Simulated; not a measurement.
# How fast states decay through ZnSeO4

How good a tunnel barrier is ZnSeO4, and along which direction does it leak most?

Program: an electronic-structure code. Level of theory: PBE DFT, plane waves, PAW files, in the first sound run; inputs show where later runs differ. Results are calculated unless marked as measured.

### 1. The starting structure

Symmetry: Cmcm, No. 63, orthorhombic system. Conventional cell: a = 5.488 Å, b = 8.151 Å, c = 6.512 Å, α = 90.00°, β = 90.00°, γ = 90.00°. Nearest to Zn lie 6 O at 2.01 to 2.15 Å. Nearest to Se lie 4 O at 1.64 to 1.68 Å. Nearest to O lie 1 Se at 1.68 Å and 2 Zn at 2.15 Å. O has 1 Se at 1.64 Å and 1 Zn at 2.01 Å nearest. Farther neighbours and most contacts between anions are not listed.

### 2. Band edges

The energy window and the wavevectors of the next steps follow from the band edges, so these are searched first, off the mesh as well.

input.yaml

```yaml
crystal:
  lattice:
    - [2.74398001, -4.07526565, 0.0]
    - [2.74398001, 4.07526565, 0.0]
    - [0.0, 0.0, 6.51193346]
  atoms:
    - { symbol: Zn, position: [0.0, 0.0, 0.0] }
    - { symbol: Zn, position: [0.0, 0.0, 0.5] }
    - { symbol: Se, position: [0.64875532, 0.35124468, 0.25] }
    - { symbol: Se, position: [0.35124468, 0.64875532, 0.75] }
    - { symbol: O, position: [0.22709247, 0.28067151, 0.75] }
    - { symbol: O, position: [0.28067151, 0.22709247, 0.25] }
    - { symbol: O, position: [0.75581125, 0.24418875, 0.03728257] }
    - { symbol: O, position: [0.75581125, 0.24418875, 0.46271743] }
    - { symbol: O, position: [0.24418875, 0.75581125, 0.53728257] }
    - { symbol: O, position: [0.24418875, 0.75581125, 0.96271743] }
    - { symbol: O, position: [0.77290753, 0.71932849, 0.25] }
    - { symbol: O, position: [0.71932849, 0.77290753, 0.75] }
kpoints:
  mp_grid: { grid: [5, 5, 4] }
  band_path: { path: [VBM, CBM], npoints: 30 }
scf:
  occupations: { method: fixed }
hamiltonian:
  xc: pbe
output:
  eigenvalues: true
```

Started as:

```
$ dft run input.yaml --threads 2 --pin off --max-ram 4096MiB --backend cpu --events-out ev --progress --plain --runs-dir out
```

Numbers of over 12 decimals in the logs are rounded to 6 here.

Output:

```text
Engine: dft, aarch64-unknown-linux-gnu
Pseudopotentials: kind: paw
Pseudopotential: Zn, paw, valence charge 12, recommended cutoff 420 eV (normal), Zn.paw
Pseudopotential: Se, paw, valence charge 16, recommended cutoff 420 eV (normal), Se.paw
Pseudopotential: O, paw, valence charge 6, recommended cutoff 420 eV (normal), O.paw
Functional definition: PBE
  parameter kappa = 0.804
  parameter beta = 0.066725
  exchange = pbe_x(kappa = kappa, mu = beta*pi^2/3)
  correlation = pbe_c(beta = beta)
Crystal: 12 atoms, lattice volume = 145.639 Å³
Basis set: ecut = 420 eV, 2853 PW (Γ)
Bands: 64, of which v1, the nominal top of the filled ones, is band 52 counted from 1 (51 counted from 0)
Symmetry: 8 space group operations
Space group: Cmcm (ITA 63), of the structure as read, at distance tolerance 5.3e-5 Å
k-points: 27 of 100
Non-local potential: Zn, projectors of the file, l = 0: 2, l = 1: 2, l = 2: 3, l = 3: 1
Non-local potential: Se, projectors of the file, l = 0: 2, l = 1: 2, l = 2: 3, l = 3: 1
Non-local potential: O, projectors of the file, l = 0: 2, l = 1: 2, l = 2: 1
PAW form: soft (Blöchl's): semilocal exchange-correlation on the pseudo side does not see the compensation charge
PAW one-centre angular grid: Zn, 590 points (default); XC on 64 Gauss nodes
PAW one-centre angular grid: Se, 590 points (default); XC on 64 Gauss nodes
PAW one-centre angular grid: O, 110 points (default); XC on 64 Gauss nodes
Initial density: superposition of atomic densities (neutral atoms: chi_scale 0, normalization atom), corrected by the library's trained network
Initial wavefunctions: pseudopotential atomic-orbital guess
Functional: x = pbe(κ = 0.804, μ = 0.219515), c = pbe(β = 0.066725)
SCF iter   1: F=—  HF=-22106.399241 eV  |F-HF|=—  |Δ(HF+E_count)|=         —  Δρ=1.99e-3  dr2=3.63e-3  ethr=1.77e-3  ⟨swp⟩=4.0  Hψ=6364  notcnv=0  defer=264
preconditioner: auto → Resta (q_TF=auto, 2.579 Å⁻¹)  ε∞=5.0  [insulator: Δε(μ)=2.204 eV  Ē_g=14.091 eV  n_scr=40 (ndim 8)  ℏωp=28.2 eV  f_vac=0.106  ε∞_Penn≈5.0]
SCF iter   2: F=—  HF=-22106.402219 eV  |F-HF|=—  |Δ(HF+E_count)|=   2.98e-3  Δρ=9.64e-4  dr2=5.59e-4  ethr=3.49e-6  ⟨swp⟩=2.0  Hψ=3456  notcnv=0  defer=270
SCF iter   3: F=—  HF=-22106.403186 eV  |F-HF|=—  |Δ(HF+E_count)|=   9.67e-4  Δρ=4.20e-4  dr2=1.72e-4  ethr=5.37e-7  ⟨swp⟩=2.0  Hψ=2583  notcnv=0  defer=270
SCF iter   4: F=—  HF=-22106.403471 eV  |F-HF|=—  |Δ(HF+E_count)|=   2.86e-4  Δρ=1.10e-4  dr2=1.48e-5  ethr=1.65e-7  ⟨swp⟩=2.0  Hψ=3020  notcnv=0  defer=270
SCF iter   5: F=—  HF=-22106.403475 eV  |F-HF|=—  |Δ(HF+E_count)|=   3.87e-6  Δρ=4.99e-5  dr2=3.63e-6  ethr=1.43e-8  ⟨swp⟩=2.0  Hψ=2670  notcnv=0  defer=114
SCF iter   6: F=—  HF=-22106.403476 eV  |F-HF|=—  |Δ(HF+E_count)|=   6.61e-7  Δρ=1.95e-5  dr2=4.67e-7  ethr=3.49e-9  ⟨swp⟩=2.0  Hψ=2465  notcnv=0  defer=113
SCF iter   7: F=—  HF=-22106.403476 eV  |F-HF|=—  |Δ(HF+E_count)|=   9.59e-8  Δρ=9.37e-6  dr2=1.06e-7  ethr=9.62e-11  ⟨swp⟩=9.6  Hψ=6440  notcnv=0
SCF iter   8: F=-22106.403476 eV  HF=-22106.403476 eV  |F-HF|=1.34e-8  |Δ(HF+E_count)|=   3.98e-8  Δρ=2.85e-6  dr2=1.58e-8  ethr=9.62e-11  ⟨swp⟩=3.0  Hψ=3857  notcnv=0
SCF 1 converged in 8 iterations: F = -22106.403476 eV  dr2 = 1.58e-8
  greatest PAW one-centre occupation: 1.000 electrons in one spin orbital (limit 2), on the Se atom at site 3 (counted from 0), in its partial waves of l = 2
NSCF: frozen V_eff on 52 k-points
NSCF: frozen V_eff on 52 k-points
[...]
SCF converged after 8 iterations
Free energy (F): -22106.403476 eV
Harris-Foulkes:  -22106.403476 eV  (|F-HF|=1.34e-8)
Internal energy: -22106.403476 eV  (E = F + TS)
E sigma→0 (E₀):  -22106.403476 eV
Fermi energy:    5.655575 eV
--- Per-component energies (eV) ---
  E_band       = -964.064615
  E_kinetic    = 1898.433134
  E_local      = -12065.986813  (includes V_loc(G=0)·N_el)
  E_nonlocal   = 462.493310
  E_hartree    = 5240.926191
  E_xc         = -1064.105195
  E_vxc        = -1042.983441  (∫ρ·V_xc dr)
  E_paw        = -8776.272903  (= ΣΔE_a)
  E_vpaw       = -697.886025  (= ΣTr[D̂ρ^β])
  E_aug_tail   = 0.018213  (compensation charges beyond the density's cutoff)
  E_ewald      = -7801.909413
  E_smearing   = -0.000000  (= −TS)
  E_closure    = -0.000000  (closes the sum)
  Σ components = -22106.403476   (vs F -22106.403476, Δ=0.00e0)
--- Band table (eV; the first three rows and the last of 27) ---
  k-point 0: bands = [... 48 lower, 5.1788, 5.2623, 5.2852, 5.2989, 7.8717, 9.7565, 11.6501, 12.6995, ... 8 higher]
  k-point 1: bands = [... 48 lower, 5.0470, 5.2000, 5.3050, 5.3235, 8.2858, 9.6030, 11.8632, 12.4732, ... 8 higher]
  k-point 2: bands = [... 48 lower, 5.0660, 5.0660, 5.3268, 5.3268, 9.0585, 9.0585, 12.2045, 12.2045, ... 8 higher]
  k-point 26: bands = [... 48 lower, 5.0555, 5.0555, 5.3416, 5.3416, 9.9415, 9.9415, 11.5275, 11.5275, ... 8 higher]
```

It took 65 s on 2 threads of Arm Neoverse N1, shared host; peak memory 0.52 GiB; 2.1 min of CPU time.

Numbers from this step:

```
free energy         : -22106.4035 eV
Fermi energy        : 5.656 eV
gap on the k-mesh   : 2.216 eV
gap on path         : 2.186 eV, by band count; negative where bands overlap
direct gap on path  : 2.573 eV
edge places on path : 0, 1.145 1/A along the path
```

The electronic bands at the labelled points (eV, zero at the Fermi level (highest filled level under fixed occupations); # counts the bands kept):

```tsv
point	#29	#30	#31	#32	#33	#34	#35	#36
VBM	-0.78	-0.52	-0.01	0.03	3.91	4.83	4.83	6.33
halfway	-0.89	-0.84	-0.69	-0.37	4.28	4.76	6.56	6.77
CBM	-0.48	-0.39	-0.37	-0.36	2.22	4.10	5.99	7.04
```

The searched edges give 2.19 eV, under the 2.22 eV of the mesh, which misses an edge.

### 3. Complex bands, plane (001), k-mesh 5×5×4

This step: PBE DFT, plane waves, PAW files; complex bands by layer matching along the plane's normal.

The same crystal is laid in a cell whose first two vectors span the (001) plane (indices of the standard conventional cell, whose axes can be ordered otherwise than in the bulk input). At fixed energy and wavevector in the plane the solver finds all kz, real and complex. A few wavevectors are listed, (0, 0), (-0.5, -0.5) and (0.5, 0) in units of the plane's reciprocal vectors; the slowest state needn't be among them.

Edit input.yaml of step 2 so:

```diff
@@ -2,4 +2,4 @@
   lattice:
-    - [2.74398001, -4.07526565, 0.0]
-    - [2.74398001, 4.07526565, 0.0]
+    - [4.9129641168, 0.0, 0.0]
+    - [-1.8478384142, 4.5522202943, 0.0]
     - [0.0, 0.0, 6.51193346]
@@ -20,3 +20,2 @@
   mp_grid: { grid: [5, 5, 4] }
-  band_path: { path: [VBM, CBM], npoints: 30 }
 scf:
@@ -27 +26,6 @@
   eigenvalues: true
+  transmission:
+    leads: [[0, 0]]
+    kpoints: [[0.0, 0.0], [-0.5, -0.5], [0.5, 0.0]]
+    e_range: [-1.0, 3.19]
+    de: 0.08
```

Output:

```text
[...]
Crystal: 12 atoms, lattice volume = 145.639 Å³
Basis set: ecut = 420 eV, 2853 PW (Γ)
Bands: 64, of which v1, the nominal top of the filled ones, is band 52 counted from 1 (51 counted from 0)
Symmetry: 8 space group operations
[...]
k-points: 27 of 100
[...]
SCF iter   1: F=—  HF=-22106.399229 eV  |F-HF|=—  |Δ(HF+E_count)|=         —  Δρ=1.99e-3  dr2=3.63e-3  ethr=1.77e-3  ⟨swp⟩=4.0  Hψ=6362  notcnv=0  defer=264
[...]
SCF iter   8: F=-22106.403476 eV  HF=-22106.403476 eV  |F-HF|=1.34e-8  |Δ(HF+E_count)|=   4.02e-8  Δρ=2.86e-6  dr2=1.59e-8  ethr=9.62e-11  ⟨swp⟩=3.0  Hψ=3842  notcnv=0
SCF 1 converged in 8 iterations: F = -22106.403476 eV  dr2 = 1.59e-8
[...]
transmission: 9 of 27 steps passed
transmission: 18 of 27 steps passed
transmission: 27 of 27 steps passed
SCF converged after 8 iterations
Free energy (F): -22106.403476 eV
[...]
Internal energy: -22106.403476 eV  (E = F + TS)
E sigma→0 (E₀):  -22106.403476 eV
Fermi energy:    5.655575 eV
[...]
--- Band table (eV; the first three rows and the last of 27) ---
  k-point 0: bands = [... 48 lower, 5.1788, 5.2623, 5.2852, 5.2989, 7.8717, 9.7565, 11.6501, 12.6995, ... 8 higher]
  k-point 1: bands = [... 48 lower, 5.0470, 5.2000, 5.3050, 5.3235, 8.2858, 9.6030, 11.8632, 12.4732, ... 8 higher]
  k-point 2: bands = [... 48 lower, 5.0660, 5.0660, 5.3268, 5.3268, 9.0585, 9.0585, 12.2045, 12.2045, ... 8 higher]
  k-point 26: bands = [... 48 lower, 5.0555, 5.0555, 5.3416, 5.3416, 9.9415, 9.9415, 11.5275, 11.5275, ... 8 higher]
--- Transmission ---
  basis      : 197 plane waves across, 9 finite elements along
  points     : 3, as listed
  energies   : 53 from -1.000000 to 3.160000 eV about the Fermi level, 0.080000 eV apart; the leads are filled to 1.108039 eV, and channels, transmission and decay are at 1.080000 eV
  crystal 0  : O8Se2Zn2, at the sites [0, 0], period 6.5119 Å: whole cells are its period
    offset         : up to 0.0000 Å between an atom of the period and one for which it stands
    channels       : 0.000000e0 a spin
    conductance    : none, the energies end too early or step too widely for 300 K: set another output.transmission.e_range or a lower de, or, where they end at an eighth of basis.ecutwfc, a higher one
    slowest decay  : 0.3061 /Å at (0.0000, 0.0000)
```

The job ended after 1.7 min (2 threads; peak memory 0.78 GiB; 3.2 min of CPU time).

This step gave:

```
level to which the leads are filled                       : 1.108 eV from the Fermi level
decay constant at the filling level, zone centre          : 0.3061 Å⁻¹
decay constant at the filling level, slowest listed point : 0.3061 Å⁻¹
```

K parallel (0, 0); values up to 1.5 1/Å, a degenerate pair printed once or twice; energies at which all values exceed this have no row. The Im kz of the slowest decaying states by energy, zero at the highest filled level on the SCF mesh:

```tsv
energy (eV)	decay 1 (Å⁻¹)	decay 2 (Å⁻¹)	decay 3 (Å⁻¹)	decay 4 (Å⁻¹)
-1.00	0.182	0.216	0.245	0.427
-0.84	0.0825	0.220	0.342	0.448
-0.68	0.123	0.240	0.401	0.448
-0.52	0.300	0.404	0.439	0.558
-0.36	0.0385	0.192	0.341	0.467
-0.20	0.295	0.374	0.404	0.488
-0.04	0.326	0.401	0.506	0.529
0.20	0.356	0.372	0.513	0.527
0.36	0.348	0.397	0.538	0.566
0.52	0.340	0.419	0.547	0.596
0.68	0.333	0.438	0.555	0.614
0.84	0.323	0.455	0.561	0.631
1.00	0.312	0.469	0.566	0.625
1.16	0.299	0.482	0.570	0.622
1.32	0.283	0.494	0.574	0.620
1.48	0.264	0.504	0.576	0.619
1.64	0.240	0.513	0.577	0.617
1.80	0.209	0.521	0.577	0.615
1.96	0.168	0.528	0.577	0.612
2.20	0.0432	0.537	0.574	0.606
2.36	0.542	0.572	0.602	0.938
2.52	0.545	0.568	0.597	0.988
2.68	0.549	0.564	0.592	1.01
2.84	0.551	0.558	0.585	1.02
3.00	0.551	0.552	0.579	1.03
3.16	0.543	0.553	0.571	1.04
```

K parallel (-0.5, -0.5); values up to 1.5 1/Å, a degenerate pair printed once or twice; energies at which all values exceed this have no row. Im kz of the slowest decaying states against energy, zero at the highest filled level on the SCF mesh:

```tsv
energy (eV)	decay 1 (Å⁻¹)	decay 2 (Å⁻¹)	decay 3 (Å⁻¹)	decay 4 (Å⁻¹)
-1.00	0.287	0.398	0.801	1.04
-0.84	0.372	0.731	0.800	0.812
-0.68	0.312	0.440	0.541	0.799
-0.52	0.381	0.496	0.574	0.796
-0.36	0.544	0.562	0.608	0.792
-0.20	0.586	0.637	0.649	0.787
-0.04	0.624	0.664	0.711	0.782
0.20	0.263	0.291	0.674	0.700
0.36	0.342	0.390	0.702	0.723
0.52	0.401	0.458	0.725	0.746
0.68	0.448	0.508	0.741	0.742
0.84	0.486	0.548	0.730	0.743
1.00	0.517	0.580	0.721	0.734
1.16	0.543	0.605	0.714	0.725
1.32	0.563	0.626	0.708	0.716
1.48	0.579	0.643	0.703	0.706
1.64	0.591	0.657	0.696	0.698
1.80	0.598	0.668	0.686	0.693
1.96	0.601	0.676	0.678	0.688
2.20	0.600	0.660	0.681	0.690
2.36	0.595	0.648	0.676	0.697
2.52	0.590	0.634	0.670	0.702
2.68	0.578	0.664	0.664	0.707
2.84	0.553	0.657	0.671	0.710
3.00	0.527	0.650	0.673	0.713
3.16	0.480	0.515	0.643	0.674
```

K parallel (0.5, 0); values up to 1.5 1/Å, a degenerate pair printed once or twice; energies at which all values exceed this have no row. Im kz of the slowest decaying states against energy, zero at the highest filled level on the SCF mesh:

```tsv
energy (eV)	decay 1 (Å⁻¹)	decay 2 (Å⁻¹)	decay 3 (Å⁻¹)	decay 4 (Å⁻¹)
-1.0000	0.188	0.438	0.702	0.854
-0.7600	0.107	0.159	0.247	0.468
-0.5200	0.286	0.533	0.539	0.630
-0.2800	0.365	0.550	0.628	0.800
-0.0400	0.293	0.433	0.577	0.683
0.2800	0.410	0.518	0.609	0.738
0.5200	0.448	0.565	0.629	0.771
0.7600	0.474	0.596	0.647	0.729
1.0000	0.493	0.617	0.661	0.707
1.2400	0.506	0.630	0.672	0.694
1.4800	0.516	0.637	0.682	0.683
1.7200	0.522	0.641	0.673	0.689
1.9600	0.525	0.642	0.663	0.694
2.2800	0.525	0.639	0.647	0.698
2.5200	0.520	0.633	0.634	0.699
2.7600	0.513	0.616	0.628	0.699
3.0000	0.501	0.596	0.620	0.697
```

At the listed wavevectors the last open channel is at -0.04 eV and the next at +2.28 eV on the grid. At +1.08 eV, the grid energy nearest the filling level (the middle of the gap on the SCF mesh), the slowest state at the listed wavevectors decays with κ = 0.306 Å⁻¹, its amplitude falling by e over 3.3 Å. Through 1 nm of this crystal that state's transmission falls by exp(−2 × 0.306 Å⁻¹ × 10 Å) = 0.0022.

### 4. Decay over the two-dimensional zone, plane (001), k-mesh 5×5×4

The listed points could miss the slowest state, so one energy near mid-gap is solved on a mesh of 14×14.

Edit input.yaml of step 3 so:

```diff
@@ -26,6 +26,2 @@
   eigenvalues: true
-  transmission:
-    leads: [[0, 0]]
-    kpoints: [[0.0, 0.0], [-0.5, -0.5], [0.5, 0.0]]
-    e_range: [-1.0, 3.19]
-    de: 0.08
+  transmission: { leads: [[0, 0]], kmesh: [14, 14], e_range: [1.09, 1.1], de: 0.05 }
```

Output:

```text
[...]
Crystal: 12 atoms, lattice volume = 145.639 Å³
Basis set: ecut = 420 eV, 2853 PW (Γ)
Bands: 64, of which v1, the nominal top of the filled ones, is band 52 counted from 1 (51 counted from 0)
Symmetry: 8 space group operations
[...]
k-points: 27 of 100
[...]
SCF iter   1: F=—  HF=-22106.399229 eV  |F-HF|=—  |Δ(HF+E_count)|=         —  Δρ=1.99e-3  dr2=3.63e-3  ethr=1.77e-3  ⟨swp⟩=4.0  Hψ=6362  notcnv=0  defer=264
[...]
SCF iter   8: F=-22106.403476 eV  HF=-22106.403476 eV  |F-HF|=1.34e-8  |Δ(HF+E_count)|=   4.02e-8  Δρ=2.86e-6  dr2=1.59e-8  ethr=9.62e-11  ⟨swp⟩=3.0  Hψ=3842  notcnv=0
SCF 1 converged in 8 iterations: F = -22106.403476 eV  dr2 = 1.59e-8
[...]
transmission: 72 of 513 steps passed
transmission: 108 of 513 steps passed
[...]
transmission: 513 of 513 steps passed
SCF converged after 8 iterations
Free energy (F): -22106.403476 eV
[...]
Internal energy: -22106.403476 eV  (E = F + TS)
E sigma→0 (E₀):  -22106.403476 eV
Fermi energy:    5.655575 eV
[...]
--- Band table (eV; the first three rows and the last of 27) ---
  k-point 0: bands = [... 48 lower, 5.1788, 5.2623, 5.2852, 5.2989, 7.8717, 9.7565, 11.6501, 12.6995, ... 8 higher]
  k-point 1: bands = [... 48 lower, 5.0470, 5.2000, 5.3050, 5.3235, 8.2858, 9.6030, 11.8632, 12.4732, ... 8 higher]
  k-point 2: bands = [... 48 lower, 5.0660, 5.0660, 5.3268, 5.3268, 9.0585, 9.0585, 12.2045, 12.2045, ... 8 higher]
  k-point 26: bands = [... 48 lower, 5.0555, 5.0555, 5.3416, 5.3416, 9.9415, 9.9415, 11.5275, 11.5275, ... 8 higher]
--- Transmission ---
  basis      : 197 plane waves across, 9 finite elements along
  points     : 57, standing for a mesh of 14 x 14
  energies   : 1 from 1.090000 to 1.090000 eV about the Fermi level; the leads are filled to 1.108039 eV, and channels, transmission and decay are at 1.090000 eV
  crystal 0  : O8Se2Zn2, at the sites [0, 0], period 6.5119 Å: whole cells are its period
[...]
channels       : 0.000000e0 a spin
    conductance    : none, crystal 0 has no channel at the energies, or these end too early or step too widely for 300 K: set another output.transmission.e_range or a lower de, or, where they end at an eighth of basis.ecutwfc, a higher one
    slowest decay  : 0.3053 /Å at (0.0000, 0.0000)
```

It took 3.3 min on 2 threads; peak memory 0.83 GiB; 5.5 min of CPU time.

Numbers from this step:

```
least decay constant on the mesh : 0.3053 Å⁻¹
```

Slowest decay constant (1/Å; 0 where a channel is open) over k1 and k2. At 1.0900 eV from the Fermi level.

Values, 14 rows by 14 columns:
```
0.562 0.551 0.572 0.570 0.560 0.539 0.507 0.492 0.506 0.538 0.567 0.585 0.594 0.597
0.585 0.572 0.579 0.562 0.546 0.521 0.488 0.472 0.485 0.518 0.552 0.576 0.590 0.594
0.581 0.570 0.562 0.558 0.534 0.495 0.456 0.440 0.453 0.486 0.525 0.556 0.576 0.585
0.570 0.560 0.546 0.534 0.532 0.463 0.416 0.399 0.412 0.446 0.487 0.525 0.552 0.567
0.545 0.539 0.521 0.495 0.463 0.414 0.371 0.356 0.369 0.403 0.446 0.486 0.518 0.538
0.513 0.507 0.488 0.456 0.416 0.371 0.333 0.320 0.335 0.369 0.412 0.453 0.485 0.506
0.498 0.492 0.472 0.440 0.399 0.356 0.320 0.305 0.320 0.356 0.399 0.440 0.472 0.492
0.513 0.506 0.485 0.453 0.412 0.369 0.335 0.320 0.333 0.371 0.416 0.456 0.488 0.507
0.545 0.538 0.518 0.486 0.446 0.403 0.369 0.356 0.371 0.414 0.463 0.495 0.521 0.539
0.570 0.567 0.552 0.525 0.487 0.446 0.412 0.399 0.416 0.463 0.532 0.534 0.546 0.560
0.581 0.585 0.576 0.556 0.525 0.486 0.453 0.440 0.456 0.495 0.534 0.558 0.562 0.570
0.585 0.594 0.590 0.576 0.552 0.518 0.485 0.472 0.488 0.521 0.546 0.562 0.579 0.572
0.562 0.597 0.594 0.585 0.567 0.538 0.506 0.492 0.507 0.539 0.560 0.570 0.572 0.551
0.532 0.562 0.585 0.581 0.570 0.545 0.513 0.498 0.513 0.545 0.570 0.581 0.585 0.562
```
Columns: k1 (b1) from -0.5 to 0.429; rows upwards: k2 (b2) from -0.5 to 0.429.

The least value on the mesh is 0.305 Å⁻¹ at +1.09 eV. At that energy the listed points give about 0.305 Å⁻¹ by interpolation, so the mesh holds no clearly slower state.

[end of part 1 of 2]

[Logs are printed without paths, hosts, clocks, repeated set-up lines and the standing remarks that a program may print on its own settings, such as how far it seeks lower states.]

[Hosts, paths, dates, database ids (printed as entryN), source tags and the programs' standing remarks are cut or masked in the printed files.]
